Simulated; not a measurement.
**Ga_N in GaN (P6_3mc), charge −1**

One charge state (−1) of a antisite in GaN (P6_3mc), run in a cell of 72 host atoms with 1 N taken out and 1 Ga put in.

Main program and level: unnamed code; plane-wave PAW DFT, r2SCAN and HSE06; relaxation and single points of a defect supercell at fixed charge in a uniform background.

**1. The structure**

The cell holds 72 atoms: 37 Ga and 35 N. Cell: a = 9.549 Å, b = 9.549 Å, c = 10.367 Å, α = 90.0°, β = 90.0°, γ = 120.0°. It derives from GaN (space group P6_3mc). Nearest the centre at fractional (0.556, 0.444, 0.438): Ga35 at 0.00 Å, Ga58 at 1.95 Å, Ga26 at 1.95 Å, Ga34 at 1.95 Å, Ga33 at 1.95 Å, N60 at 3.18 Å, N28 at 3.18 Å, N64 at 3.18 Å. The cell carries charge −1.

Coordinates:

```xyz
72
Lattice="9.5493 0.0000 0.0000 -4.7746 8.2699 0.0000 0.0000 0.0000 10.3672" Properties=species:S:1:pos:R:3 pbc="T T T"
Ga    1.5915    0.9189    2.5871
Ga    0.0000    1.8377    5.1789
N     1.5915    0.9189    4.5403
N     0.0000    1.8377    1.9485
Ga    1.5915    0.9189    7.7707
Ga    0.0000    1.8377   10.3625
N     1.5915    0.9189    9.7239
N     0.0000    1.8377    7.1321
Ga    0.0000    3.6755    2.5871
Ga   -1.5916    4.5944    5.1789
N     0.0000    3.6755    4.5403
N    -1.5916    4.5944    1.9485
Ga    0.0000    3.6755    7.7707
Ga   -1.5916    4.5944   10.3625
N     0.0000    3.6755    9.7239
N    -1.5916    4.5944    7.1321
Ga   -1.5916    6.4322    2.5871
Ga   -3.1831    7.3510    5.1789
N    -1.5916    6.4322    4.5403
N    -3.1831    7.3510    1.9485
Ga   -1.5916    6.4322    7.7707
Ga   -3.1831    7.3510   10.3625
N    -1.5916    6.4322    9.7239
N    -3.1831    7.3510    7.1321
Ga    4.7747    0.9189    2.5871
Ga    3.1831    1.8377    5.1789
N     4.7747    0.9189    4.5403
N     3.1831    1.8377    1.9485
Ga    4.7747    0.9189    7.7707
Ga    3.1831    1.8377   10.3625
N     4.7747    0.9189    9.7239
N     3.1831    1.8377    7.1321
Ga    3.1832    3.6755    2.5871
Ga    1.5915    4.5944    5.1789
Ga    3.1832    3.6755    4.5403
N     1.5915    4.5944    1.9485
Ga    3.1832    3.6755    7.7707
Ga    1.5915    4.5944   10.3625
N     3.1832    3.6755    9.7239
N     1.5915    4.5944    7.1321
Ga    1.5916    6.4322    2.5871
Ga    0.0000    7.3510    5.1789
N     1.5916    6.4322    4.5403
N     0.0000    7.3510    1.9485
Ga    1.5916    6.4322    7.7707
Ga    0.0000    7.3510   10.3625
N     1.5916    6.4322    9.7239
N     0.0000    7.3510    7.1321
Ga    7.9577    0.9189    2.5871
Ga    6.3662    1.8377    5.1789
N     7.9577    0.9189    4.5403
N     6.3662    1.8377    1.9485
Ga    7.9577    0.9189    7.7707
Ga    6.3662    1.8377   10.3625
N     7.9577    0.9189    9.7239
N     6.3662    1.8377    7.1321
Ga    6.3662    3.6755    2.5871
Ga    4.7746    4.5944    5.1789
N     6.3662    3.6755    4.5403
N     4.7746    4.5944    1.9485
Ga    6.3662    3.6755    7.7707
Ga    4.7746    4.5944   10.3625
N     6.3662    3.6755    9.7239
N     4.7746    4.5944    7.1321
Ga    4.7746    6.4322    2.5871
Ga    3.1831    7.3510    5.1789
N     4.7746    6.4322    4.5403
N     3.1831    7.3510    1.9485
Ga    4.7746    6.4322    7.7707
Ga    3.1831    7.3510   10.3625
N     4.7746    6.4322    9.7239
N     3.1831    7.3510    7.1321
```

Known beforehand: the electronic dielectric constant, (5.84, 5.84, 6.02), and the static one, (10.10, 10.10, 11.18), computed on the host (DFPT, PBEsol).

The cell's shortest repeat is 9.5 Å.

Spin is on, and the cell's moment is fixed at 1 μB.

**2. Relaxation, r2SCAN**

Random displacements of about 0.05 Å break the site symmetry at the start, so that the relaxation can reach a distorted minimum if there is one. Forces are taken at one point at (¼, ¼, ¼). The cell holds 1 electron more than the neutral one, with a uniform background that keeps it neutral on the whole. The electron count is odd, so at least one spin is unpaired; this run locks the moment at 1 μB.

qm1_M1.relax/input.yaml

```yaml
crystal:
  lattice:
    - [3.18308641, 0.0, 0.0]
    - [-1.5915432, 2.75663369, 0.0]
    - [0.0, 0.0, 5.18358056]
  atoms:
    - { symbol: Ga, position: [0.666667, 0.333333, 0.499108] }
    - { symbol: Ga, position: [0.333333, 0.666667, 0.999108] }
    - { symbol: "N", position: [0.666667, 0.333333, 0.875892] }
    - { symbol: "N", position: [0.333333, 0.666667, 0.375892] }
  supercell: [3, 3, 2]
  defects: [{ substitution: { at: 34, symbol: Ga } }]
total_charge: -1
basis:
  ecutwfc: 500
  xc_grid: 2
hamiltonian:
  xc: r2scan
kpoints:
  mp_grid: { grid: [1, 1, 1], shift: [0.25, 0.25, 0.25] }
magnetization:
  spin_polarized: true
  initial_magnetization: 1
  spin_locking: { lock_magnetization: hard }
scf:
  occupations: { method: fixed }
  max_iter: 100
output:
  forces: true
  charged_corrections:
    epsilon: [5.84, 5.84, 6.02]
    static_epsilon: [10.1, 10.1, 11.18]
    defect_position: [0.555556, 0.444444, 0.437946]
relax:
  f_tol: 0.02
  max_steps: 60
  random_displacement: { amplitude: 0.05, seed: 7075 }
checkpoint:
  write: "../qm1_M1.relax.run"
  compress: false
  write_wavefunctions: true
  write_every: 100000
```

Run with:

```bash
dft run input.yaml --threads 32 --pin off --max-ram 84787MiB --backend cuda --events-out ev --progress --plain --runs-dir out --max-vram 78GiB
```

Numbers of over 12 decimals in the logs are rounded to 6 here.

The program printed:

```text
[... repeated set-up lines and file paths are left out, and long positions are rounded to six places ...]
Warning: This run holds its total moment fixed (magnetization.spin_locking.lock_magnetization: hard) and mixes its density by anderson or broyden (scf.mixing.algorithm, typed or taken by auto). [...]
Engine: dft, aarch64-unknown-linux-gnu
Pseudopotentials: kind: paw
Pseudopotential: Ga, paw, valence charge 13, recommended cutoff 500 eV (meta_gga), Ga.paw
Pseudopotential: N, paw, valence charge 5, recommended cutoff 500 eV (meta_gga), N.paw
Functional definition: r2SCAN
  parameter k0 = 0.174
  parameter k1 = 0.065
  parameter a1 = 4.9479
  exchange = r2scan_x(k0 = k0, k1 = k1, a1 = a1)
  correlation = r2scan_c
[...]
Crystal: 72 atoms, lattice volume = 818.710 Å³
Basis set: ecut = 500 eV, 20899 PW (Γ), exchange–correlation on 144×144×160 points (8 copies of the dense FFT grid, shifted against one another)
Bands: 401, of which v1, the nominal top of the filled ones, is band 329 counted from 1 (328 counted from 0)
Symmetry: 1 space group operations
k-points: 1
Non-local potential: Ga, projectors of the file, l = 0: 2, l = 1: 2, l = 2: 3, l = 3: 1
Non-local potential: N, projectors of the file, l = 0: 2, l = 1: 2, l = 2: 1
PAW form: soft (Blöchl's): semilocal exchange-correlation on the pseudo side does not see the compensation charge
PAW frozen core: Ga, regenerated for the run's functional (the file was generated under x = pbe(κ = 0.804, μ = 0.219515), c = pbe(β = 0.066725))
PAW frozen core: N, regenerated for the run's functional (the file was generated under x = pbe(κ = 0.804, μ = 0.219515), c = pbe(β = 0.066725))
PAW one-centre angular grid: Ga, 590 points (default); XC on 160 Gauss nodes
PAW one-centre angular grid: N, 302 points (default); XC on 160 Gauss nodes
Initial density: superposition of atomic densities (chi_scale 0.1, normalization cell, long waves kept (reshape's long-wave potential 0.48 eV rms))
Starting moments: Σ|m| = 1 μB on 72 of 72 sites
Initial wavefunctions: pseudopotential atomic-orbital guess
[...]
Functional: x = r2scan, c = r2scan; τ floored in thin density (d = 2e-4 eV/Å³)
SCF iter   1: F=—  HF=-153750.093720 eV  |Δ(HF+E_count)|=         —  Δρ=4.96e-2 (↑4.96e-2 ↓4.96e-2)  dr2=9.66e1  dr2_τ=2.47e0  dr2_m=3.24e-2  M=1.000 μB ∫|m|=1.031 μB  Hψ=2338
preconditioner: auto → Resta (q_TF=auto, 2.630 Å⁻¹)  ε∞=4.5  [insulator: Δε(μ)=0.084 eV  Ē_g=17.824 eV  n_scr=236 (ndim 8)  ℏωp=33.3 eV  f_vac=0.000  ε∞_Penn≈4.5]
spin=Collinear: Resta preconditioning applied to the charge; magnetization (m = ρ↑ − ρ↓) channel mixes plain (no charge-response kernel on spin).
SCF iter   2: F=—  HF=-153735.796431 eV  |Δ(HF+E_count)|=    1.43e1  Δρ=3.16e-2 (↑3.16e-2 ↓3.15e-2)  dr2=3.56e1  dr2_τ=1.20e-1  dr2_m=4.67e-2  M=1.000 μB ∫|m|=1.264 μB  Hψ=1548  κ⁻¹=1.0e0(r=1)
[...]
SCF iter  16: F=-153732.239351 eV  HF=-153732.239351 eV  |Δ(HF+E_count)|=   1.69e-6  Δρ=9.46e-6 (↑8.60e-6 ↓9.46e-6)  dr2=1.88e-6  dr2_τ=1.02e-8  dr2_m=1.29e-8  M=1.000 μB ∫|m|=1.173 μB  Hψ=2163
SCF 1 converged in 16 iterations: F = -153732.239351 eV  dr2 = 1.88e-6
  greatest PAW one-centre occupation: 0.995 electrons in one spin orbital (limit 2), on the Ga atom at site 32 (counted from 0), in its partial waves of l = 2
relax step   1: F+E_penalty+E_count = -153732.23935070 eV  Δ(F+E_penalty+E_count) = +0.000e0 eV  max|allowed force component| = 7.684e0 eV/Å  Δτ_max = 0.0000 Å  (16 SCF iters, dr2 threshold 1.00e-5 eV, accepted)
[... the SCF cycles and remarks between the steps are left out from here to the last step ...]
relax step   2: F+E_penalty+E_count = -153736.97739871 eV  Δ(F+E_penalty+E_count) = -4.738e0 eV  max|allowed force component| = 1.324e0 eV/Å  Δτ_max = 0.1975 Å  (11 SCF iters, dr2 threshold 1.00e-4 eV, accepted)
relax step   3: F+E_penalty+E_count = -153737.76211666 eV  Δ(F+E_penalty+E_count) = -7.847e-1 eV  max|allowed force component| = 1.199e0 eV/Å  Δτ_max = 0.2000 Å  (8 SCF iters, dr2 threshold 1.00e-4 eV, accepted)
relax step   4: F+E_penalty+E_count = -153738.00365262 eV  Δ(F+E_penalty+E_count) = -2.415e-1 eV  max|allowed force component| = 5.948e-1 eV/Å  Δτ_max = 0.2000 Å  (9 SCF iters, dr2 threshold 8.99e-5 eV, accepted)
relax step   5: F+E_penalty+E_count = -153737.76642428 eV  Δ(F+E_penalty+E_count) = +2.372e-1 eV  max|allowed force component| = 1.435e0 eV/Å  Δτ_max = 0.1656 Å  (8 SCF iters, dr2 threshold 8.70e-5 eV, rejected (line search))
relax step   6: F+E_penalty+E_count = -153738.05639821 eV  Δ(F+E_penalty+E_count) = -5.275e-2 eV  max|allowed force component| = 6.979e-2 eV/Å  Δτ_max = 0.0352 Å  (13 SCF iters, accepted)
relax step   7: F+E_penalty+E_count = -153738.05776085 eV  Δ(F+E_penalty+E_count) = -1.363e-3 eV  max|allowed force component| = 2.848e-2 eV/Å  Δτ_max = 0.0092 Å  (9 SCF iters, accepted)
relax step   8: F+E_penalty+E_count = -153738.04192107 eV  Δ(F+E_penalty+E_count) = +1.584e-2 eV  max|allowed force component| = 3.034e-1 eV/Å  Δτ_max = 0.0341 Å  (10 SCF iters, rejected (line search))
[...]
relax step   9: F+E_penalty+E_count = -153738.05805764 eV  Δ(F+E_penalty+E_count) = -2.968e-4 eV  max|allowed force component| = 7.337e-3 eV/Å  Δτ_max = 0.0068 Å  (10 SCF iters, accepted)
[...]
iter 1 solved again at ethr=3.24e-12 eV; its pass at ethr=3.10e-3 eV (dr2=2.13e-8 eV) is discarded
SCF iter   1: F=—  HF=-153738.058058 eV  |Δ(HF+E_count)|=         —  Δρ=9.96e-7 (↑9.96e-7 ↓9.75e-7)  dr2=2.07e-8  dr2_τ=1.47e-10  dr2_m=4.21e-10  M=1.000 μB ∫|m|=1.174 μB  Hψ=2889
[...]
SCF iter   2: F=-153738.058058 eV  HF=-153738.058058 eV  |Δ(HF+E_count)|=   1.23e-8  Δρ=7.60e-7 (↑7.37e-7 ↓7.60e-7)  dr2=1.26e-8  dr2_τ=7.56e-11  dr2_m=4.24e-11  M=1.000 μB ∫|m|=1.174 μB  Hψ=1472
SCF 10 converged in 2 iterations: F = -153738.058058 eV  dr2 = 1.26e-8
[...]
NSCF: frozen V_eff on 1 k-points
the band table was solved once a step of the walk had ended and its energy, with any forces and stress, was formed, with the checks that follow a solve (2852 applications of the Hamiltonian). They found nothing against the state; [...]
SCF converged after 2 iterations
Stability not checked: this state was not tested for a lower state beside it, because the mixer in use, unlike msr1, does not test its closes by its own steps (another_mixer; see scf.mixing.algorithm and scf.lower_state_search)
Magnetization: 1.0000 μB (329.0000 up, 328.0000 down)
Absolute magnetization: 1.1838 μB (∫|ρ↑−ρ↓|, with the PAW one-centre terms)
Spin contamination: 0.0060 ħ² per cell (⟨S²⟩ above its minimum at these occupations)
Per-site moments (μB) at R_I (Å): [(8.924402816422586e-5, 0.800593), (-0.000392674, 0.797722), (-0.00147394, 0.776929), [... 6 left out ...]
Free energy (F): -153738.058058 eV
Harris-Foulkes:  -153738.058058 eV  (|F-HF|=1.22e-8)
Internal energy: -153738.058058 eV  (E = F + TS)
E sigma→0 (E₀):  -153738.058058 eV
Fermi energy:    11.284294 (↑ 11.223773, ↓ 11.284294) eV
--- Per-component energies (eV) ---
  E_band       = -456.539392
  E_kinetic    = 8920.249584
  E_local      = -71626.785840  (includes V_loc(G=0)·N_el)
  E_nonlocal   = 17522.122019
  E_hartree    = 33135.289584
  E_xc         = -4412.612278
  E_vxc        = -5182.812059  (∫ρ·V_xc dr)
  E_paw        = -78792.804543  (= ΣΔE_a)
  E_vpaw       = -16642.878036  (= ΣTr[D̂ρ^β])
  E_aug_tail   = -0.000907  (compensation charges beyond the density's cutoff)
  E_vtau       = 282.987276  (kinetic-family band-sum trace: ∫τ·v_τ [+ j·A + Jᵃ·Aᵃ] dr)
  E_ewald      = -58458.317330
  E_core_change = -25.198345  (= ΣΔE_core)
  E_smearing   = -0.000000  (= −TS)
  E_closure    = 0.000000  (closes the sum)
  E_deformation_potential = -18.311515  (in the stress; not in F)
  Σ components = -153738.058058   (vs F -153738.058058, Δ=0.00e0)
--- Forces (eV/Å), atoms counted from 1 ---
  atom   1  Ga     0.00028216     0.00060465    -0.00020471
  atom   2  Ga    -0.00034541     0.00361941    -0.00136183
  [... 4 atoms left out ...]
  [... 66 more lines of this table ...]
  max |Σ_I F_I| component: 1.62e-3 eV/Å
--- Charged-cell corrections in eV (Makov–Payne, q = -1.000 e, ε = [10.100, 10.100, 11.180]) ---
  F (periodic)     = -153738.058058  (uncorrected; the corrections below are reported, never added to it)
  E_corr1          = +0.209944  (monopole, q²α_M/2ε̄L, of the cell on which ε is isotropic)
  F Makov-Payne    = -153737.848113  (F + E_corr1; no measured alignment; for a localised charge, not one spread in a band: unchecked)
  no potential alignment in this run, which stands beside a crystal: run the host's input off dft write-host-input, and read the two finished runs by dft place-levels (neither reads a slab, a wire or a sheet, whose cell leaves a vacuum)
--- Band table (eV) ---
  k-point 0 ↑: bands = ["-7.0607", "-6.8684", "-6.8151", "-6.7463", "-6.6058", "-6.5370", "-6.4529", "-6.4323", "-6.4143", "-6.3472", [... rest cut ...]
  k-point 0 ↓: bands = ["-7.0523", "-6.8566", "-6.8093", "-6.7338", "-6.5889", "-6.5253", "-6.4438", "-6.4230", "-6.4091", "-6.3349", [... rest cut ...]
--- Relaxed structure (9 steps of the walk, 7 accepted, 0 SCFs on fresh bases) ---
  F+E_penalty+E_count = -153738.05805764 eV   max|allowed force component| = 7.337e-3 eV/Å
  atoms:
    - { symbol: Ga, position: [0.225101, 0.111515, 0.249674] }
    - { symbol: Ga, position: [0.111004, 0.221914, 0.498631] }
    [... 4 atoms left out ...]
  [... 66 more lines of this table ...]
```

Wall time 13 s (1 × NVIDIA GB200 with 32 threads of Arm Neoverse V2, shared host); peak memory 2.4 GiB; 46 s of CPU time.

The steps of the relaxation:

```
step  energy less that of the first step (eV)  largest force component (eV/Å)
   1                                   0.0000                          7.6841
   2                                  -4.7380                          1.3244
   3                                  -5.5228                          1.1993
   4                                  -5.7643                          0.5948
   5                                  -5.5271                          1.4348
   6                                  -5.8170                          0.0698
   7                                  -5.8184                          0.0285
   8                                  -5.8026                          0.3034
   9                                  -5.8187                          0.0073
```

Relaxation steps 5, 8 were tried and not accepted.

The atoms that moved most (Å, from the sites as typed, ahead of the random displacement, the mean shift of all atoms taken out):

```
atom      dx      dy      dz  length
Ga33   0.032  -0.017  -0.314   0.316
Ga34  -0.179   0.103   0.159   0.261
Ga26  -0.072  -0.190   0.111   0.231
Ga58   0.128   0.156   0.109   0.230
 N60   0.080   0.041  -0.154   0.179
 N28   0.004  -0.089  -0.153   0.177
 N40  -0.054   0.030   0.126   0.140
 N36  -0.041   0.025  -0.130   0.139
```

The largest force component ends at 0.0073 eV/Å, within the tolerance of 0.02 eV/Å. The energy fell by 5.82 eV, counted from the randomly displaced start.

Neighbours of Ga35 at the end:

```
atom  distance (Å)
Ga33         2.184
Ga26         2.191
Ga58         2.191
Ga34         2.230
 N27         3.212
 N59         3.214
Ga37         3.226
 N11         3.235
 N43         3.235
 N36         3.245
  N3         3.282
 N67         3.283
 N28         3.284
 N60         3.287
```

[end of part 1 of 2]

[Logs are printed without paths, hosts, clocks, repeated set-up lines and the standing remarks that a program may print on its own settings, such as how far it seeks lower states.]

[Hosts, paths, dates, database ids (printed as entryN), source tags and the programs' standing remarks are cut or masked in the printed files.]

[A defect's name tells the site on which it was built; relaxed atoms can leave that site.]

[For some hosts the program warned that the k-mesh of the response run may be too coarse for force constants and the static dielectric constant; such warnings are not shown here.]
